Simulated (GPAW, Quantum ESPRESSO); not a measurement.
# Al K-edge XANES of Al (Aluminum, Fm-3m), part 2 of 4

Do two independent programs agree on the Al K edge of Al (Aluminum, Fm-3m)? The same cell and functional are run with XSpectra and with GPAW.

Quantum ESPRESSO 7.5 and GPAW 26.7.0; core-hole supercells, plane-wave PAW LDA.

So far. Step 2 (Ground state of the crystal (Quantum ESPRESSO)): The mesh shows no gap, so the system is treated as a metal and the core electron is put at the Fermi level (neutral cell). Step 3 (Spectrum without a core hole, Al atom 1 (Quantum …): Main maxima below 24 eV (height): 1.1 eV (0.60), 6.7 eV (1.21), 10.8 eV (1.19), 12.4 eV (1.30), 13.8 eV (1.27), 15.8 eV (1.45) and 17.2 eV (1.32). A K edge sees empty p states on the absorber.

**6. The atom with a core hole (Quantum ESPRESSO)**

Level of this step: all-electron atom with a core hole and its PAW potential, LDA, scalar-relativistic (Quantum ESPRESSO).

The frozen core must hold the hole, so the absorber gets a data set of its own.

The input, Al.lda-nl-kjpaw-1sch.ld1.in:

```
&input
   title='Al', zed=13., rel=1, iswitch=3, dft='PZ',
   config='1s1 2s2 2p6 3s2 3p2 3d-1'
/
&inputp
   file_pseudopw='Al.lda-nl-kjpaw-1sch.UPF', author='',
   lpaw=.true.,
   pseudotype=3,
   lloc=2,
   which_augfun='PSQ',
   rmatch_augfun_nc=.true.,
   nlcc=.true.,
   new_core_ps=.true.,
   rcore=1.8,
   tm=.true.,
   zval=4,
   lgipaw_reconstruction=.true., use_paw_as_gipaw=.true.
/
5
3S  1  0  2.00  0.00  1.50  1.90  0.0
3S  1  0  0.00  6.00  1.50  1.90  0.0
3P  2  1  2.00  0.00  1.50  1.90  0.0
3P  2  1  0.00  3.50  1.50  1.90  0.0
3D  3  2  0.00  1.00  1.90  1.90  0.0
```

Command:

```bash
> ld1.x < Al.lda-nl-kjpaw-1sch.ld1.in > Al.lda-nl-kjpaw-1sch.ld1.out
```

What it wrote:

```text
     [... banner and references ...]
PAW data will be used for GIPAW calculation
     --------------------------- All-electron run ----------------------------

     Al
     scalar relativistic calculation

     atomic number is 13.00
     dft =PZ   lsd =0 sic =0 latt =0  beta=0.20 tr2=1.0E-14
     Exchange-correlation= PZ
                           (   1   1   0   0   0   0   0)
     mesh =1135 r(mesh) = 100.48924 a.u. xmin = -7.00 dx = 0.01250
     1 Ry =  13.60569312 eV, c = 137.03599908

     n l     nl                  e(Ry)          e(Ha)          e(eV)
     1 0     1S 1( 1.00)      -120.0221       -60.0110     -1632.9833
     2 0     2S 1( 2.00)        -9.6753        -4.8377      -131.6398
     2 1     2P 1( 6.00)        -7.0820        -3.5410       -96.3550
[...]
final scf error:  7.7E-15 reached in  27 iterations

     Etot =    -368.483799 Ry,    -184.241899 Ha,   -5013.477488 eV

     Ekin =     368.369951 Ry,     184.184976 Ha,    5011.928511 eV
     Encl =    -901.648541 Ry,    -450.824271 Ha,  -12267.553359 eV
     Eh   =     193.683317 Ry,      96.841659 Ha,    2635.195779 eV
     Exc  =     -28.888526 Ry,     -14.444263 Ha,    -393.048418 eV

     normalization and overlap integrals

     s(1S/1S) =  1.000000  <r> =   0.1179  <r2> =    0.0187  r(max) =   0.0779
     s(1S/2S) = -0.000713
     s(1S/3S) = -0.000202
     s(2S/2S) =  1.000000  <r> =   0.5898  <r2> =    0.4157  r(max) =   0.4712
     s(2S/3S) = -0.000104
     s(2P/2P) =  1.000000  <r> =   0.5405  <r2> =    0.3685  r(max) =   0.3906
     s(2P/3P) = -0.000071
     s(3S/3S) =  1.000000  <r> =   2.2119  <r2> =    5.7116  r(max) =   1.8177
     s(3P/3P) =  1.000000  <r> =   2.7694  <r2> =    9.2335  r(max) =   2.1384

[...]
final scf error:  7.7E-15 reached in  27 iterations

     Etot =    -368.483799 Ry,    -184.241899 Ha,   -5013.477488 eV

     Ekin =     368.369951 Ry,     184.184976 Ha,    5011.928511 eV
     Encl =    -901.648541 Ry,    -450.824271 Ha,  -12267.553359 eV
     Eh   =     193.683317 Ry,      96.841659 Ha,    2635.195779 eV
     Exc  =     -28.888526 Ry,     -14.444263 Ha,    -393.048418 eV

     normalization and overlap integrals

     s(1S/1S) =  1.000000  <r> =   0.1179  <r2> =    0.0187  r(max) =   0.0779
     s(1S/2S) = -0.000713
     s(1S/3S) = -0.000202
     s(2S/2S) =  1.000000  <r> =   0.5898  <r2> =    0.4157  r(max) =   0.4712
     s(2S/3S) = -0.000104
     s(2P/2P) =  1.000000  <r> =   0.5405  <r2> =    0.3685  r(max) =   0.3906
     s(2P/3P) = -0.000071
     s(3S/3S) =  1.000000  <r> =   2.2119  <r2> =    5.7116  r(max) =   1.8177
     s(3P/3P) =  1.000000  <r> =   2.7694  <r2> =    9.2335  r(max) =   2.1384

     ------------------------ End of All-electron run ------------------------

     ---------------------- Testing the pseudopotential ----------------------

     Al
     scalar relativistic calculation

     atomic number is 13.00   valence charge is  4.00
     dft = SLA  PZ   NOGX NOGC   lsd =0 sic =0 latt =0  beta=0.20 tr2=1.0E-14
     mesh =1135 r(mesh) = 100.48924 xmin = -7.00 dx = 0.01250

     n l     nl             e AE (Ry)        e PS (Ry)    De AE-PS (Ry)
     1 0     3S   1( 2.00)       -0.76511       -0.76512        0.00000
     2 1     3P   1( 2.00)       -0.31467       -0.31467        0.00000

     eps = 9.0E-16  iter =  3

     Etot =    -368.483799 Ry,    -184.241899 Ha,   -5013.477488 eV
     Etotps =   -33.854001 Ry,     -16.927001 Ha,    -460.607151 eV

     Ekin =      10.385274 Ry,       5.192637 Ha,     141.298852 eV
     Encl =     -21.201173 Ry,     -10.600586 Ha,    -288.456650 eV
     Ehrt =       5.850422 Ry,       2.925211 Ha,      79.599050 eV
     Ecxc =     -28.888525 Ry,     -14.444262 Ha,    -393.048403 eV
     (Ecc =      -0.391653 Ry,      -0.195827 Ha,      -5.328711 eV)

     ---------------------- End of pseudopotential test ----------------------
```

The job ended after 0.74 s (1 MPI rank of Intel Xeon Platinum 8559C (Emerald Rapids), shared host; peak memory 0.13 GiB).

Removing the core electron and adding it to the valence shell costs the free atom 1565.2 eV.

**7. Supercell with XCH, Al atom 1 (Quantum ESPRESSO)**

The holes are 7.0 Å apart. The excited electron is kept in the cell, where it fills the lowest empty states and screens the hole.

The input, scf.in:

```
&control
   calculation='scf', prefix='x', pseudo_dir='../pp', outdir='tmp', tprnfor=.true.
/
&system
   ibrav=0, nat=16, ntyp=2, nbnd=30
   ecutwfc=40, ecutrho=220
   occupations='smearing', smearing='mv', degauss=0.015
/
&electrons
   conv_thr=1.6e-07, electron_maxstep=120
   mixing_beta=0.5
/
ATOMIC_SPECIES
Al0 1.0 Al.lda-nl-kjpaw-1sch.UPF
Al 1.0 Al.lda-nl-kjpaw.UPF
CELL_PARAMETERS angstrom
  4.04961000 4.04961000 4.04961000
  4.04961000 -4.04961000 4.04961000
  4.04961000 4.04961000 -4.04961000
ATOMIC_POSITIONS crystal
Al0  0.00000000 0.00000000 0.00000000
Al   0.25000000 0.00000000 0.25000000
Al   0.25000000 0.25000000 0.00000000
Al   0.50000000 0.00000000 0.50000000
Al   0.50000000 0.25000000 0.25000000
Al   0.50000000 0.50000000 0.00000000
Al   0.00000000 0.25000000 0.75000000
Al   0.00000000 0.50000000 0.50000000
Al   0.00000000 0.75000000 0.25000000
Al   0.75000000 0.00000000 0.75000000
Al   0.75000000 0.25000000 0.50000000
Al   0.75000000 0.50000000 0.25000000
Al   0.75000000 0.75000000 0.00000000
Al   0.25000000 0.50000000 0.75000000
Al   0.25000000 0.75000000 0.50000000
Al   0.50000000 0.75000000 0.75000000
K_POINTS automatic
5 5 5 0 0 0
```

Command:

```bash
> OMP_NUM_THREADS=1 mpirun --oversubscribe --bind-to none -np 4 pw.x -nk 4 -in scf.in > scf.out
```

What it wrote:

```text
     [... banner and references ...]
[banner, memory and clock lines left out]
using ibrav=0 with symmetry is DISCOURAGED, use correct ibrav instead

     G-vector sticks info

     bravais-lattice index     =            0
     lattice parameter (alat)  =      13.2548  a.u.
     unit-cell volume          =    1792.6528 (a.u.)^3
     number of atoms/cell      =           16
     number of atomic types    =            2
     number of electrons       =        49.00
     number of Kohn-Sham states=           30
     kinetic-energy cutoff     =      40.0000  Ry
     charge density cutoff     =     220.0000  Ry
     scf convergence threshold =      1.6E-07
     mixing beta               =       0.5000
     number of iterations used =            8  plain     mixing
     Exchange-correlation= SLA  PZ   NOGX NOGC
                           (   1   1   0   0   0   0   0)

     celldm(1)=  13.254785  celldm(2)=   0.000000  celldm(3)=   0.000000
     celldm(4)=   0.000000  celldm(5)=   0.000000  celldm(6)=   0.000000

     crystal axes: (cart. coord. in units of alat)
               a(1) = (   0.577350   0.577350   0.577350 )
               a(2) = (   0.577350  -0.577350   0.577350 )
               a(3) = (   0.577350   0.577350  -0.577350 )

     reciprocal axes: (cart. coord. in units 2 pi/alat)
               b(1) = ( -0.000000  0.866025  0.866025 )
               b(2) = (  0.866025 -0.866025 -0.000000 )
               b(3) = (  0.866025  0.000000 -0.866025 )

     PseudoPot. #1 for Al:     Pseudo is Projector augmented-wave + core cor, Zval =  4.0

     PseudoPot. #2 for Al:     Pseudo is Projector augmented-wave + core cor, Zval =  3.0

[...]
total energy              =    -598.39527437 Ry
     estimated scf accuracy    <       0.00000216 Ry

     iteration #  8     ecut=    40.00 Ry     beta= 0.50
     Davidson diagonalization with overlap
     ethr =  4.41E-09,  avg # of iterations =  2.5

     End of self-consistent calculation

          k = 0.0000 0.0000 0.0000 (  7707 PWs)   bands (ev):

    -3.5429  -0.1208   0.8655   0.8655   0.8655   1.0663   1.0663   1.0663
     1.0764   1.0764   1.0777   1.0777   1.0777   4.6576   4.6576   4.6576
     5.6764   6.0681   6.0681   8.3615   8.3616   8.3616   8.8993   8.8994
     8.9125   8.9519   8.9522   8.9523   8.9559   8.9562

     [... bands of 9 further k-points ...]

     the Fermi energy is     7.7350 ev

!    total energy              =    -598.39527476 Ry
     total all-electron energy =     -7626.428703 Ry
     estimated scf accuracy    <       0.00000001 Ry
     smearing contrib. (-TS)   =       0.00005886 Ry
     internal energy E=F+TS    =    -598.39533362 Ry

     The total energy is F=E-TS. E is the sum of the following terms:
     one-electron contribution =      51.28373624 Ry
     hartree contribution      =       0.42840692 Ry
     xc contribution           =     -42.17326415 Ry
     ewald contribution        =     -90.10585672 Ry
     one-center paw contrib.   =    -517.82835591 Ry

     convergence has been achieved in   8 iterations

     Forces acting on atoms (cartesian axes, Ry/au):

     atom    1 type  1   force =    -0.00000000    0.00000000    0.00000000
     atom    2 type  2   force =    -0.00126824   -0.00126824    0.00000000
     atom    3 type  2   force =    -0.00126824   -0.00000000   -0.00126824
[...]
atom   15 type  2   force =     0.00126824    0.00000000   -0.00126824
     atom   16 type  2   force =     0.00000000   -0.00126824   -0.00126824

     Total force =     0.006213     Total SCF correction =     0.000084

     XML data file, charge density, pseudopotentials, collected wavefunctions
```

Wall time 10 s (4 MPI ranks); peak memory 0.15 GiB.

Energy with the hole: -103762.849 eV, cores included.

**8. Spectrum with XCH, Al atom 1 (Quantum ESPRESSO)**

The Lanczos recursion gives the spectrum without computing empty bands; each polarisation needs a run of its own on the full k mesh. xe0 is set between filled and empty states, and states below it are cut, here at the Fermi level, which holds the excited electron. The file of filecore holds the core orbital, taken from the hole-free data set.

The input, xspectra.in:

```
&input_xspectra
   calculation='xanes_dipole', edge='K'
   prefix='x', outdir='tmp', xiabs=1, xe0=7.735
   xonly_plot=.false., x_save_file='xanes.sav'
   xniter=3000, xcheck_conv=20, xerror=0.005
   xcoordcrys=.false., xepsilon(1)=1, xepsilon(2)=0, xepsilon(3)=0
/
&plot
   xnepoint=413, xemin=-10, xemax=45, terminator=.true., cut_occ_states=.true.
   xgamma=0.4
/
&pseudos
   filecore='../Al.wfc'
/
&cut_occ
   cut_desmooth=0.1, cut_stepl=0.05, cut_stepu=0.05, cut_ierror=1e-5
/
5 5 5 0 0 0
```

Command:

```bash
> OMP_NUM_THREADS=1 mpirun --oversubscribe --bind-to none -np 4 xspectra.x -nk 4 -in xspectra.in > xspectra.out
```

What it wrote:

```text
     [... banner and references ...]
Reading input_file

     calculation: xanes_dipole

     xepsilon  [cartesian coordinates]:   1.000000   0.000000   0.000000

     xonly_plot: FALSE
        => complete calculation: Lanczos + spectrum plot

     filecore (core-wavefunction file): ../Al.wfc

     main plot parameters:
        cut_occ_states: TRUE
        gamma_mode:  constant
        -> using xgamma [eV]:  0.40
        xemin [eV]: -10.00
        xemax [eV]:  45.00
        xnepoint:  413
        xe0 [eV]:   7.735000 (energy zero read in input file)

     WARNING: variable ef_r is obsolete

                      Reading SCF save directory: x.save

     tmp/x.save/

     Exchange-correlation= PZ
                           (   1   1   0   0   0   0   0)

     G-vector sticks info

                           Getting the Fermi energy

     From SCF save directory:
        ehomo [eV]:    8.0048 (highest occupied level)
        elumo [eV]:    8.1370 (lowest occupied level)
        ef    [eV]:    8.0048

     -> ef (in eV) will be written in x_save_file

                           Energy zero of the spectrum

     -> ef will NOT be used as energy zero of the spectrum
       (because xe0 read in input file)

     G-vector sticks info

     bravais-lattice index     =            0
     lattice parameter (alat)  =      13.2548  a.u.
     unit-cell volume          =    1792.6528 (a.u.)^3
     number of atoms/cell      =           16
     number of atomic types    =            2
     number of electrons       =        49.00
     number of Kohn-Sham states=           30
     kinetic-energy cutoff     =      40.0000  Ry
     charge density cutoff     =     220.0000  Ry
     Exchange-correlation= PZ
                           (   1   1   0   0   0   0   0)

     celldm(1)=  13.254785  celldm(2)=   0.000000  celldm(3)=   0.000000
     celldm(4)=   0.000000  celldm(5)=   0.000000  celldm(6)=   0.000000

     crystal axes: (cart. coord. in units of alat)
               a(1) = (   0.577350   0.577350   0.577350 )
               a(2) = (   0.577350  -0.577350   0.577350 )
               a(3) = (   0.577350   0.577350  -0.577350 )

     reciprocal axes: (cart. coord. in units 2 pi/alat)
               b(1) = ( -0.000000  0.866025  0.866025 )
               b(2) = (  0.866025 -0.866025 -0.000000 )
               b(3) = (  0.866025  0.000000 -0.866025 )

     PseudoPot. #1 for Al:     Pseudo is Projector augmented-wave + core cor, Zval =  4.0

     PseudoPot. #2 for Al:     Pseudo is Projector augmented-wave + core cor, Zval =  3.0

     atomic species   valence    mass     pseudopotential
     Al0               4.00     1.00000     Al( 1.00)
     Al                3.00     1.00000     Al( 1.00)

     48 Sym. Ops., with inversion, found

   Cartesian axes

     site n.     atom                  positions (alat units)
         1        Al0    tau(   1) = (   0.0000000   0.0000000   0.0000000  )
         2        Al     tau(   2) = (   0.2886751   0.2886751   0.0000000  )
         3        Al     tau(   3) = (   0.2886751   0.0000000   0.2886751  )
         4        Al     tau(   4) = (   0.5773503   0.5773503   0.0000000  )
         5        Al     tau(   5) = (   0.5773503   0.2886751   0.2886751  )
         6        Al     tau(   6) = (   0.5773503   0.0000000   0.5773503  )
[...]
14        Al     tau(  14) = (   0.8660254   0.2886751   0.0000000  )
        15        Al     tau(  15) = (   0.8660254   0.0000000   0.2886751  )
        16        Al     tau(  16) = (   1.1547005   0.2886751   0.2886751  )

     number of k points=   125  Marzari-Vanderbilt smearing, width (Ry)=  0.0150

     Number of k-points >= 100: set verbosity='high' to print them.

     Dense  grid:    98721 G-vectors     FFT dimensions: (  64,  64,  64)

     Smooth grid:    61055 G-vectors     FFT dimensions: (  54,  54,  54)

     The potential is recalculated from file :
     tmp/x.save/charge-density

     Starting wfcs are   64 atomic wfcs
     Checking if some PAW data can be deallocated...

               Reading core wavefunction file for the absorbing atom

     ../Al.wfc successfully read

                              Attributing the PAW radii
                     for the absorbing atom [units: Bohr radius]

        PAW proj 1: r_paw(l= 0)= 2.85  (1.5*r_cut)
        PAW proj 2: r_paw(l= 0)= 2.85  (1.5*r_cut)
        PAW proj 3: r_paw(l= 1)= 2.85  (1.5*r_cut)
        PAW proj 4: r_paw(l= 1)= 2.85  (1.5*r_cut)

        NB: The calculation will not necessary use all these r_paw values.
            - For a edge in the electric-dipole approximation,
              only the r_paw(l=1) values are used.
            - For a K edge in the electric-quadrupole approximation,
              only the r_paw(l=2) values are used.

            - For a L2 or L3 edge in the electric-quadrupole approximation,

              all projectors (s, p and d) are used.

                          Starting XANES calculation
                     in the electric dipole approximation

     Method of calculation based on the Lanczos recursion algorithm
        - STEP 1: Construction of a kpoint-dependent Lanczos basis,
          in which the Hamiltonian is tridiagonal (each 'iter'
          corresponds to the calculation of one more Lanczos vector)
        - STEP 2: Calculation of the cross-section as a continued fraction
          averaged over the k-points.

     ... Begin STEP 1 ...

        Radial transition matrix element(s) used in the calculation of the
        initial vector of the Lanczos basis (|tilde{phi}_abs> normalized)
        | For PAW proj. (l=1) #1: radial matrix element =   0.026636768
        | For PAW proj. (l=1) #2: radial matrix element =   0.041269511

NB: the    32 k-point are not all listed below because npool=  4
        |-------------------------------------------------------------
        ! k-point #     1:  ( 0.0000,  0.0000,  0.0000),  0.0160,   1
        |-------------------------------------------------------------
 okvan= T
        |   Norm of the initial Lanczos vector: 0.27061151E-01
        |   Estimated error at iter     20:   1.00684480
        |   Estimated error at iter     40:   0.40918566
        |   Estimated error at iter     60:   0.22877774
        |   Estimated error at iter     80:   0.21947545
        |   Estimated error at iter    100:   0.09856118
[...]
!   => CONVERGED at iter    180 with error=  0.00362148
        |-------------------------------------------------------------
        ! k-point #     2:  ( 0.1732,  0.0000, -0.1732),  0.0160,   1
        |-------------------------------------------------------------
 okvan= T
        |   Norm of the initial Lanczos vector: 0.27061163E-01
[...]
!   => CONVERGED at iter    400 with error=  0.00485558
        |-------------------------------------------------------------
     [... 29 further k-points ...]
        ! k-point #    32:  ( 0.3464, -0.0000,  0.0000),  0.0160,   1
        |-------------------------------------------------------------
 okvan= T
        |   Norm of the initial Lanczos vector: 0.27061167E-01
[...]
|   Estimated error at iter    280:   0.00505766
        |   Estimated error at iter    300:   0.00866233
        |   Estimated error at iter    320:   0.00526534
        !   => CONVERGED at iter    340 with error=  0.00350623

     Results of STEP 1 successfully written in x_save_file
     x_save_file name:
     ->  xanes.sav
     x_save_file version:  2

     ... End STEP 1 ...

     ... Begin STEP 2 ...

     The spectrum is calculated using the following parameters:
        xe0 [eV]:    7.7350
        the occupied states are elimintate from the spectrum
        xemin [eV]: -10.00
        xemax [eV]:  45.00
        xnepoint:  413
        constant broadening parameter [eV]:    0.400
        Core level energy [eV]:  -1559.
         (from electron binding energy of neutral atoms in X-ray data booklet)

     Cross-section successfully written in xanes.dat

     ... End STEP 2 ...

                                END JOB XSpectra
```

It took 59 s on 4 MPI ranks; peak memory 0.12 GiB; 3.9 min of CPU time.

The Al K spectrum, Al atom 1, excited-electron core hole (neutral cell) (energy from the energy zero of the input (xe0, at the border of filled and empty states); intensity scaled to a mean of 1 over the first 20 eV; the points at xe0, where the cut of filled states can leave a spike, are interpolated):

```tsv
E (eV)	intensity
-2.0	0.06
-1.5	0.08
-1.0	0.12
-0.5	0.21
0.0	0.51
0.5	0.77
1.0	0.87
1.5	0.88
2.0	0.90
2.5	1.02
3.0	1.16
3.5	1.08
4.0	1.14
4.5	1.16
5.0	1.29
5.5	1.45
6.0	1.24
6.5	1.14
7.0	1.09
7.5	1.02
8.0	1.11
8.5	1.07
9.0	0.87
9.5	0.79
10.0	0.99
10.5	1.16
11.0	1.16
11.5	1.10
12.0	1.03
12.5	1.16
13.0	1.12
13.5	1.09
14.0	1.11
14.5	1.01
15.0	0.98
15.5	0.98
16.0	0.96
16.5	0.84
17.0	0.92
17.5	0.85
18.0	0.78
18.5	0.68
19.0	0.66
19.5	0.77
20.0	0.70
20.5	0.63
21.0	0.70
21.5	0.62
22.0	0.59
22.5	0.48
23.0	0.49
23.5	0.45
24.0	0.40
24.5	0.37
25.0	0.33
25.5	0.26
26.0	0.25
26.5	0.24
27.0	0.24
27.5	0.30
28.0	0.31
28.5	0.36
29.0	0.49
29.5	0.66
30.0	0.78
30.5	1.02
31.0	1.28
31.5	1.48
32.0	1.65
```

Main maxima below 24 eV (height): 1.2 eV (0.90), 2.9 eV (1.17), 3.9 eV (1.15), 5.5 eV (1.45), 10.8 eV (1.17), 12.6 eV (1.17) and 13.9 eV (1.15). 

The total-energy difference is 1563.71 eV. One term is added: -13.88 eV, since the hole is spin-paired here and a spin-polarised one costs that much less in the free atom (computed apart). The photon energy is then 1549.83 eV. The tabulated edge of the element is 1559 eV. The functional leaves an error in such absolute values: in the free atom LDA prices this hole 7.2 eV below PBE (computed apart), and PBE is itself good to a few eV.

(Continued in part 3 of 4.)

[Banner, clock and machine lines of the logs are left out without a mark of their own.]

[Logs are printed without paths, hosts, clocks, repeated set-up lines and the standing remarks that a program may print on its own settings, such as how far it seeks lower states.]

[Hosts, paths, dates, database ids (printed as entryN), source tags and the programs' standing remarks are cut or masked in the printed files.]

[Lists of maxima count a maximum above −3 eV only where it reaches 4 % of the highest in the window and stands out from its surroundings by 2 % of it (1.5 % where it reaches 55 %); shoulders and weaker maxima are passed over, and of the rest the first, up to two pre-edge ones and the few strongest are named.]
